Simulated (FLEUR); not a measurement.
# Magnetic state of GdSe from several starts

Wanted: the moments of GdSe and the energy of each order that was tried.

Program: FLEUR MaX-R8.1. Level of theory: PBE with U = 6.7 eV, J = 0.7 eV on Gd f; all-electron FLAPW, Dirac cores, scalar-relativistic bands. Results are calculated unless marked as measured.

This is a report of a sequence of runs, with most program output left out.

## Step 1: Starting point

The structure is cubic, space group Fm-3m (No. 225). The conventional cell has a = 5.771 Å, b = 5.771 Å, c = 5.771 Å, α = 90.00°, β = 90.00°, γ = 90.00°. Nearest to Gd lie 6 Se at 2.89 Å. Se has 6 Gd at 2.89 Å nearest. Farther neighbours and most contacts between anions are not listed.

## Step 2: Start 1: ferro +

The parallel start is the test of whether parallel moments hold. The U counters the self-interaction that shrinks the moments of a localised shell.

The file n_mmp_mat seeds the f occupations with whole cubic orbitals by Hund's first rule, so that the U acts from the first pass. inpgen writes inp.xml from crystal.txt; cutoffs, mixing, functional, smearing and local orbitals are then set in the file. The k list default-1 (kpts.xml, not shown) is a Γ-centred 6×6×6 mesh; where the ranks do not divide the number of points, some are split in two of half the weight.

File inp.xml:

```
<?xml version="1.0" encoding="UTF-8" standalone="no"?>
<fleurInput fleurInputVersion="0.39">
   <comment>
      GdSe
   </comment>
   <calculationSetup>
      <cutoffs Kmax="3.6" Gmax="10.8" GmaxXC="10.8" numbands="0"/>
      <scfLoop itmax="130" minDistance="0.0001" maxIterBroyd="15" imix="Anderson" alpha="0.05" precondParam="0.0" spinf="2.0" sdNocoIR="T"/>
      <coreElectrons ctail="T" frcor="F" kcrel="0" coretail_lmax="0"/>
      <xcFunctional name="pbe" relativisticCorrections="F"/>
      <magnetism jspins="2"/>
      <soc l_soc="F" theta="0.0" phi="0.0" spav="F"/>
      <expertModes spex="0" secvar="F"/>
      <geometryOptimization l_f="F" forcealpha="1.0" forcemix="BFGS" epsdisp="0.00001" epsforce="0.00001"/>
      <ldaU l_linMix="F" mixParam="0.05" spinf="1.0"/>
   </calculationSetup>
   <cell>
      <bzIntegration valenceElectrons="34.0" mode="hist" fermiSmearingEnergy="0.00183747">
         <kPointListSelection listName="default-1"/>
         <xi:include xmlns:xi="http://www.w3.org/2001/XInclude" href="kpts.xml"> </xi:include>
      </bzIntegration>
      <xi:include xmlns:xi="http://www.w3.org/2001/XInclude" href="sym.xml"> </xi:include>
      <bulkLattice scale="1.0">
         <bravaisMatrix>
            <row-1>    0.0000000000000000     5.4528047325332993     5.4528047325332993</row-1>
            <row-2>    5.4528047325332993     0.0000000000000000     5.4528047325332993</row-2>
            <row-3>    5.4528047325332993     5.4528047325332993     0.0000000000000000</row-3>
         </bravaisMatrix>
      </bulkLattice>
   </cell>
   <atomSpecies>
      <species name="Gadolinium7.000" element="Gd" atomicNumber="64">
         <mtSphere radius="2.66" gridPoints="879" logIncrement="0.015"/>
         <atomicCutoffs lmax="10" lnonsphr="8"/>
         <electronConfig flipSpins="F">
            <coreConfig>(1s1/2) (2s1/2) (2p1/2) (2p3/2) (3s1/2) (3p1/2) (3p3/2) (4s1/2) (3d3/2) (3d5/2) (4p1/2) (4p3/2) (4d3/2) (4d5/2)</coreConfig>
            <valenceConfig>(5s1/2) (5p1/2) (5p3/2) (6s1/2) (4f5/2) (4f7/2) (5d3/2) (5d5/2)</valenceConfig>
            <stateOccupation state="(4f5/2)" spinUp="2.5" spinDown="0.5"/>
            <stateOccupation state="(4f7/2)" spinUp="4.0" spinDown="0.0"/>
            <stateOccupation state="(5d3/2)" spinUp="0.4" spinDown="0.0"/>
            <stateOccupation state="(5d5/2)" spinUp="0.6" spinDown="0.0"/>
         </electronConfig>
         <energyParameters s="6" p="6" d="5" f="4"/>
         <ldaU l="3" U="6.7" J="0.7" l_amf="F"/>
         <lo type="SCLO" l="0" n="5" eDeriv="0"/>
         <lo type="SCLO" l="1" n="5" eDeriv="0"/>
      </species>
      <species name="Selenium (Se)" element="Se" atomicNumber="34">
         <mtSphere radius="2.66" gridPoints="879" logIncrement="0.014"/>
         <atomicCutoffs lmax="10" lnonsphr="8"/>
         <electronConfig flipSpins="F">
            <coreConfig>(1s1/2) (2s1/2) (2p1/2) (2p3/2) (3s1/2) (3p1/2) (3p3/2)</coreConfig>
            <valenceConfig>(4s1/2) (3d3/2) (3d5/2) (4p1/2) (4p3/2)</valenceConfig>
            <stateOccupation state="(4p1/2)" spinUp="0.666667" spinDown="0.666667"/>
            <stateOccupation state="(4p3/2)" spinUp="1.333333" spinDown="1.333333"/>
         </electronConfig>
         <energyParameters s="4" p="4" d="3" f="4"/>
      </species>
   </atomSpecies>
   <atomGroups>
      <atomGroup species="Gadolinium7.000">
         <relPos label="                   1">.0000000000 .0000000000 .0000000000</relPos>
         <force calculate="T" relaxXYZ="TTT"/>
      </atomGroup>
      <atomGroup species="Selenium (Se)">
         <relPos label="                   2">1.000/2.000 1.000/2.000 1.000/2.000</relPos>
         <force calculate="T" relaxXYZ="TTT"/>
      </atomGroup>
   </atomGroups>
   <output dos="F" band="F" slice="F">
      <bandDOS minEnergy="-.5*Htr" maxEnergy="0.5*Htr" sigma="0.015" storeEVData="T"/>
      <plotting iplot="0" polar="F">
         <plot TwoD="T" vec1="  1.0  0.0  0.0" vec2="  0.0  1.0  0.0" vec3="  0.0  0.0  1.0" zero="  0.0  0.0  0.0" file="plot"/>
      </plotting>
      <moessbauerParams electricFieldGradient="F" isomerShift="F" coreHyperfine="F" valenceHyperfine="F"/>
   </output>
</fleurInput>
```

File crystal.txt:

```
GdSe
&input film=F cartesian=F /
0.00000000000  2.88550000000  2.88550000000
2.88550000000  0.00000000000  2.88550000000
2.88550000000  2.88550000000  0.00000000000
1.8897261246
1.0 1.0 1.0

2
64 0.00000000000  0.00000000000  0.00000000000 : 7.000
34 0.50000000000  0.50000000000  0.50000000000

&kpt div1=6 div2=6 div3=6 gamma=T /
```

Run with:

```console
> OMP_NUM_THREADS=1 inpgen -f crystal.txt > inpgen.log  # inp.xml is then edited as shown
> OMP_NUM_THREADS=1 mpirun -n 4 fleur_MPI > fleur.log
```

Elapsed: 13 s, on 4 MPI ranks of Intel Xeon Platinum 8488C (Sapphire Rapids), shared host; peak memory 0.27 GiB; 49 s of CPU time.

Read from the output:

* free energy: -373092.0783 eV
* program's band gap on this mesh (in a metal only a level spacing): 0.04242 eV
* magnetization: 7.127 μB
* final state: ferromagnetic
* largest moment: 7.080 μB

After 18 cycles the largest moment stands at 7.08 μB.

## Step 3: Start 2: antiferro q=(0,0,1/2) +-

An opposed order shows whether neighbours prefer unlike signs.

This order needs a doubled cell of 4 atoms. The mesh is halved along the doubled vector, so that both cells sample the same points. The k list default-1 (kpts.xml, not shown) is a Γ-centred 6×6×3 mesh.

inp.xml, as its differences from that of step 2:

```diff
@@ -17,3 +17,3 @@
    <cell>
-      <bzIntegration valenceElectrons="34.0" mode="hist" fermiSmearingEnergy="0.00183747">
+      <bzIntegration valenceElectrons="68.0" mode="hist" fermiSmearingEnergy="0.00183747">
          <kPointListSelection listName="default-1"/>
@@ -26,3 +26,3 @@
             <row-2>    5.4528047325332993     0.0000000000000000     5.4528047325332993</row-2>
-            <row-3>    5.4528047325332993     5.4528047325332993     0.0000000000000000</row-3>
+            <row-3>   10.9056094650665987    10.9056094650665987     0.0000000000000000</row-3>
          </bravaisMatrix>
@@ -41,2 +41,18 @@
             <stateOccupation state="(5d5/2)" spinUp="0.6" spinDown="0.0"/>
+         </electronConfig>
+         <energyParameters s="6" p="6" d="5" f="4"/>
+         <ldaU l="3" U="6.7" J="0.7" l_amf="F"/>
+         <lo type="SCLO" l="0" n="5" eDeriv="0"/>
+         <lo type="SCLO" l="1" n="5" eDeriv="0"/>
+      </species>
+      <species name="Gadolinium-7.000" element="Gd" atomicNumber="64">
+         <mtSphere radius="2.66" gridPoints="879" logIncrement="0.015"/>
+         <atomicCutoffs lmax="10" lnonsphr="8"/>
+         <electronConfig flipSpins="F">
+            <coreConfig>(1s1/2) (2s1/2) (2p1/2) (2p3/2) (3s1/2) (3p1/2) (3p3/2) (4s1/2) (3d3/2) (3d5/2) (4p1/2) (4p3/2) (4d3/2) (4d5/2)</coreConfig>
+            <valenceConfig>(5s1/2) (5p1/2) (5p3/2) (6s1/2) (4f5/2) (4f7/2) (5d3/2) (5d5/2)</valenceConfig>
+            <stateOccupation state="(4f5/2)" spinUp="0.5" spinDown="2.5"/>
+            <stateOccupation state="(4f7/2)" spinUp="0.0" spinDown="4.0"/>
+            <stateOccupation state="(5d3/2)" spinUp="0.0" spinDown="0.4"/>
+            <stateOccupation state="(5d5/2)" spinUp="0.0" spinDown="0.6"/>
          </electronConfig>
@@ -64,4 +80,9 @@
       </atomGroup>
+      <atomGroup species="Gadolinium-7.000">
+         <relPos label="                   2">.0000000000 .0000000000 1.000/2.000</relPos>
+         <force calculate="T" relaxXYZ="TTT"/>
+      </atomGroup>
       <atomGroup species="Selenium (Se)">
-         <relPos label="                   2">1.000/2.000 1.000/2.000 1.000/2.000</relPos>
+         <relPos label="                   3">1.000/2.000 1.000/2.000 1.000/4.000</relPos>
+         <relPos label="                   4">1.000/2.000 1.000/2.000 -1.000/4.000</relPos>
          <force calculate="T" relaxXYZ="TTT"/>
```

File crystal.txt:

```
GdSe
&input film=F cartesian=F /
0.00000000000  2.88550000000  2.88550000000
2.88550000000  0.00000000000  2.88550000000
5.77100000000  5.77100000000  0.00000000000
1.8897261246
1.0 1.0 1.0

4
64 0.00000000000  0.00000000000  0.00000000000 : 7.000
64 0.00000000000  0.00000000000  0.50000000000 : -7.000
34 0.50000000000  0.50000000000  0.25000000000
34 0.50000000000  0.50000000000  0.75000000000

&kpt div1=6 div2=6 div3=3 gamma=T /
```

Wall time 56 s (4 MPI ranks); peak memory 0.51 GiB; 3.7 min of CPU time.

Spin moment in the muffin-tin sphere by atom:

| atom | spin moment in the muffin-tin sphere (μB) |
| --- | --- |
| Gd1 | 7.22 |
| Gd2 | -7.22 |
| Se3 | 0.00 |
| Se4 | 0.00 |

This step gave:

| Item | Value |
| --- | --- |
| free energy | -746184.2559 eV |
| program's band gap on this mesh (in a metal only a level spacing) | 1.93e-5 eV |
| magnetization | 0 μB |
| final state | antiferromagnetic |

It lies 49.6 meV a seeded atom under the first start, and its largest moment is 7.22 μB against 7.08 μB.

## Step 4: Run 3 (antiferro q=(0,1/2,1/2) +-)

Another pattern of signs weighs the neighbour shells otherwise.

The cell is doubled to 4 atoms to hold this order. The mesh is halved along the doubled vector, so that both cells sample the same points. The k list default-1 (kpts.xml, not shown) is a Γ-centred 6×3×6 mesh.

inp.xml, as its differences from that of step 3:

```diff
@@ -25,4 +25,4 @@
             <row-1>    0.0000000000000000     5.4528047325332993     5.4528047325332993</row-1>
-            <row-2>    5.4528047325332993     0.0000000000000000     5.4528047325332993</row-2>
-            <row-3>   10.9056094650665987    10.9056094650665987     0.0000000000000000</row-3>
+            <row-2>   10.9056094650665987     0.0000000000000000    10.9056094650665987</row-2>
+            <row-3>   10.9056094650665987     5.4528047325332993     5.4528047325332993</row-3>
          </bravaisMatrix>
@@ -81,3 +81,3 @@
       <atomGroup species="Gadolinium-7.000">
-         <relPos label="                   2">.0000000000 .0000000000 1.000/2.000</relPos>
+         <relPos label="                   2">.0000000000 1.000/2.000 .0000000000</relPos>
          <force calculate="T" relaxXYZ="TTT"/>
@@ -85,4 +85,7 @@
       <atomGroup species="Selenium (Se)">
-         <relPos label="                   3">1.000/2.000 1.000/2.000 1.000/4.000</relPos>
-         <relPos label="                   4">1.000/2.000 1.000/2.000 -1.000/4.000</relPos>
+         <relPos label="                   3">1.000/2.000 .0000000000 1.000/2.000</relPos>
+         <force calculate="T" relaxXYZ="TTT"/>
+      </atomGroup>
+      <atomGroup species="Selenium (Se)">
+         <relPos label="                   4">1.000/2.000 1.000/2.000 1.000/2.000</relPos>
          <force calculate="T" relaxXYZ="TTT"/>
```

File crystal.txt:

```
GdSe
&input film=F cartesian=F /
0.00000000000  2.88550000000  2.88550000000
5.77100000000  0.00000000000  5.77100000000
5.77100000000  2.88550000000  2.88550000000
1.8897261246
1.0 1.0 1.0

4
64 0.00000000000  0.00000000000  0.00000000000 : 7.000
64 0.00000000000  0.50000000000  0.00000000000 : -7.000
34 0.50000000000  0.00000000000  0.50000000000
34 0.50000000000  0.50000000000  0.50000000000

&kpt div1=6 div2=3 div3=6 gamma=T /
```

The job ended after 63 s (4 MPI ranks; peak memory 0.52 GiB; 4.2 min of CPU time).

Spin moment in the muffin-tin sphere by atom:

| atom | spin moment in the muffin-tin sphere (μB) |
| --- | --- |
| Gd1 | 7.14 |
| Gd2 | -7.14 |
| Se3 | 0.01 |
| Se4 | -0.01 |

Read from the output:

```
free energy                                                       : -746184.1950 eV
program's band gap on this mesh (in a metal only a level spacing) : 0.03400 eV
magnetization                                                     : 0 μB
final state                                                       : antiferromagnetic
```

It lies 19.1 meV a seeded atom under the first start, and its largest moment is 7.14 μB against 7.08 μB.

## Step 5: An attempt with other settings

An input with a fault is tried, to see how the program answers.

inp.xml, as its differences from that of step 2:

```diff
@@ -7,3 +7,3 @@
       <cutoffs Kmax="3.6" Gmax="10.8" GmaxXC="10.8" numbands="0"/>
-      <scfLoop itmax="130" minDistance="0.0001" maxIterBroyd="15" imix="Anderson" alpha="0.05" precondParam="0.0" spinf="2.0" sdNocoIR="T"/>
+      <scfLoop itmax="100" minDistance="0.0001" maxIterBroyd="15" imix="Anderson" alpha="0.05" precondParam="0.0" spinf="2.0" sdNocoIR="T"/>
       <coreElectrons ctail="T" frcor="F" kcrel="0" coretail_lmax="0"/>
@@ -32,3 +32,3 @@
       <species name="Gadolinium7.000" element="Gd" atomicNumber="64">
-         <mtSphere radius="2.66" gridPoints="879" logIncrement="0.015"/>
+         <mtSphere radius="3.40" gridPoints="879" logIncrement="0.015"/>
          <atomicCutoffs lmax="10" lnonsphr="8"/>
@@ -48,3 +48,3 @@
       <species name="Selenium (Se)" element="Se" atomicNumber="34">
-         <mtSphere radius="2.66" gridPoints="879" logIncrement="0.014"/>
+         <mtSphere radius="3.40" gridPoints="879" logIncrement="0.014"/>
          <atomicCutoffs lmax="10" lnonsphr="8"/>
```

crystal.txt is that of step 2.

It took 2.8 s on 4 MPI ranks; peak memory 0.12 GiB.

The program refused the input before any cycle.

The program's message: “Overlapping MT-radii of two neighbours detected.”

The fault in the input: spheres that overlap.

Muffin-tin spheres may not overlap; the radii must fit the shortest distances.

## Step 6: The states side by side

Free energies are divided by the number of seeded atoms, so that cells of unlike size compare. Wavevectors q in the names are fractions of the primitive cell's reciprocal vectors.

Orders:

| start | final state | typed order kept | energy over the lowest (meV a seeded atom) | largest sphere moment (μB) | net moment (μB a primitive cell) | mesh matched | CPU time (s) |
| --- | --- | --- | --- | --- | --- | --- | --- |
| ferro + | ferromagnetic | yes | 49.63 | 7.08 | 7.127 | yes | 48.87 |
| antiferro q=(0,0,1/2) +- | antiferromagnetic | yes | 0 | 7.223 | 0 | yes | 223.8 |
| antiferro q=(0,1/2,1/2) +- | antiferromagnetic | yes | 30.48 | 7.144 | 0 | yes | 252 |

## Step 7: Spin–orbit coupling, moments along [001]

Spin–orbit coupling ties the spins to the lattice and lets orbital moments form.

A new self-consistent run of the start antiferro q=(0,0,1/2) +-, with the moments along z. Here n_mmp_mat seeds f states of whole m by Hund's three rules. The k list default-1 (kpts.xml, not shown) is a Γ-centred 6×6×3 mesh.

inp.xml, as its differences from that of step 2:

```diff
@@ -6,3 +6,3 @@
    <calculationSetup>
-      <cutoffs Kmax="3.6" Gmax="10.8" GmaxXC="10.8" numbands="0"/>
+      <cutoffs Kmax="3.6" Gmax="10.8" GmaxXC="10.8" numbands="148"/>
       <scfLoop itmax="130" minDistance="0.0001" maxIterBroyd="15" imix="Anderson" alpha="0.05" precondParam="0.0" spinf="2.0" sdNocoIR="T"/>
@@ -11,3 +11,3 @@
       <magnetism jspins="2"/>
-      <soc l_soc="F" theta="0.0" phi="0.0" spav="F"/>
+      <soc l_soc="T" theta="0.0" phi="0.0" spav="F"/>
       <expertModes spex="0" secvar="F"/>
@@ -17,3 +17,3 @@
    <cell>
-      <bzIntegration valenceElectrons="34.0" mode="hist" fermiSmearingEnergy="0.00183747">
+      <bzIntegration valenceElectrons="68.0" mode="hist" fermiSmearingEnergy="0.00183747">
          <kPointListSelection listName="default-1"/>
@@ -26,3 +26,3 @@
             <row-2>    5.4528047325332993     0.0000000000000000     5.4528047325332993</row-2>
-            <row-3>    5.4528047325332993     5.4528047325332993     0.0000000000000000</row-3>
+            <row-3>   10.9056094650665987    10.9056094650665987     0.0000000000000000</row-3>
          </bravaisMatrix>
@@ -41,2 +41,18 @@
             <stateOccupation state="(5d5/2)" spinUp="0.6" spinDown="0.0"/>
+         </electronConfig>
+         <energyParameters s="6" p="6" d="5" f="4"/>
+         <ldaU l="3" U="6.7" J="0.7" l_amf="F"/>
+         <lo type="SCLO" l="0" n="5" eDeriv="0"/>
+         <lo type="SCLO" l="1" n="5" eDeriv="0"/>
+      </species>
+      <species name="Gadolinium-7.000" element="Gd" atomicNumber="64">
+         <mtSphere radius="2.66" gridPoints="879" logIncrement="0.015"/>
+         <atomicCutoffs lmax="10" lnonsphr="8"/>
+         <electronConfig flipSpins="F">
+            <coreConfig>(1s1/2) (2s1/2) (2p1/2) (2p3/2) (3s1/2) (3p1/2) (3p3/2) (4s1/2) (3d3/2) (3d5/2) (4p1/2) (4p3/2) (4d3/2) (4d5/2)</coreConfig>
+            <valenceConfig>(5s1/2) (5p1/2) (5p3/2) (6s1/2) (4f5/2) (4f7/2) (5d3/2) (5d5/2)</valenceConfig>
+            <stateOccupation state="(4f5/2)" spinUp="0.5" spinDown="2.5"/>
+            <stateOccupation state="(4f7/2)" spinUp="0.0" spinDown="4.0"/>
+            <stateOccupation state="(5d3/2)" spinUp="0.0" spinDown="0.4"/>
+            <stateOccupation state="(5d5/2)" spinUp="0.0" spinDown="0.6"/>
          </electronConfig>
@@ -64,4 +80,9 @@
       </atomGroup>
+      <atomGroup species="Gadolinium-7.000">
+         <relPos label="                   2">.0000000000 .0000000000 1.000/2.000</relPos>
+         <force calculate="T" relaxXYZ="TTT"/>
+      </atomGroup>
       <atomGroup species="Selenium (Se)">
-         <relPos label="                   2">1.000/2.000 1.000/2.000 1.000/2.000</relPos>
+         <relPos label="                   3">1.000/2.000 1.000/2.000 1.000/4.000</relPos>
+         <relPos label="                   4">1.000/2.000 1.000/2.000 -1.000/4.000</relPos>
          <force calculate="T" relaxXYZ="TTT"/>
```

File crystal.txt:

```
GdSe
&input film=F cartesian=F /
0.00000000000  2.88550000000  2.88550000000
2.88550000000  0.00000000000  2.88550000000
5.77100000000  5.77100000000  0.00000000000
1.8897261246
1.0 1.0 1.0

4
64 0.00000000000  0.00000000000  0.00000000000 : 7.000
64 0.00000000000  0.00000000000  0.50000000000 : -7.000
34 0.50000000000  0.50000000000  0.25000000000
34 0.50000000000  0.50000000000  0.75000000000

&soc 0.0000000 0.0000000 /
&kpt div1=6 div2=6 div3=3 gamma=T /
```

Elapsed: 4.4 min, on 4 MPI ranks; peak memory 0.95 GiB; 18 min of CPU time.

Spin moment in the muffin-tin sphere by atom:

| atom | spin moment in the muffin-tin sphere (μB) |
| --- | --- |
| Gd1 | 7.21 |
| Gd2 | -7.21 |
| Se3 | 0.00 |
| Se4 | 0.00 |

Read from the output:

```yaml
free_energy: -746185.0074 eV
program_s_band_gap_on_this_mesh_in_a_metal_only_a_level_spacing: 0.01418 eV
magnetization: 0 μB
final_state: antiferromagnetic
orbital_moment_along_the_spin: -0.01881 μB
```

Orbital moment in the sphere, along the spin axis by atom:

| atom | orbital moment in the sphere, along the spin axis (μB) |
| --- | --- |
| Gd1 | -0.0188 |
| Gd2 | 0.0188 |
| Se3 | 0.0000 |
| Se4 | 0.0000 |

## Step 8: Results

```
lowest state found                                                          : antiferromagnetic (typed antiferro q=(0,0,1/2) +-)
largest site spin moment                                                    : 7.22 μB
next finished state                                                         : antiferromagnetic, 30.5 meV a seeded atom higher
orbital moment on the atom of largest spin, along its spin (spin–orbit run) : -0.0188 μB
spin plus orbital moment                                                    : Gd 7.19 μB
```

What this shows: The lowest state found is antiferromagnetic, reached from the start antiferro q=(0,0,1/2) +-, with moments up to 7.22 μB. The next finished state costs 30 meV a seeded atom. The shell is near half filling, where Hund's rules give no orbital moment. Only 3 starts were tried; other patterns of signs, canted and longer-period orders were not. The f shell is half filled, so the spin-only picture is fair.

[Logs and program files are shortened in this print: banners, set-up blocks, solver, clock and traceback lines can be left out without a mark of their own.]

[Logs are printed without paths, hosts, clocks, repeated set-up lines and the standing remarks that a program may print on its own settings, such as how far it seeks lower states.]

[Hosts, paths, dates, database ids (printed as entryN), source tags and the programs' standing remarks are cut or masked in the printed files.]

[Where a cell is said to come from a database of computed structures, the database is the Materials Project.]
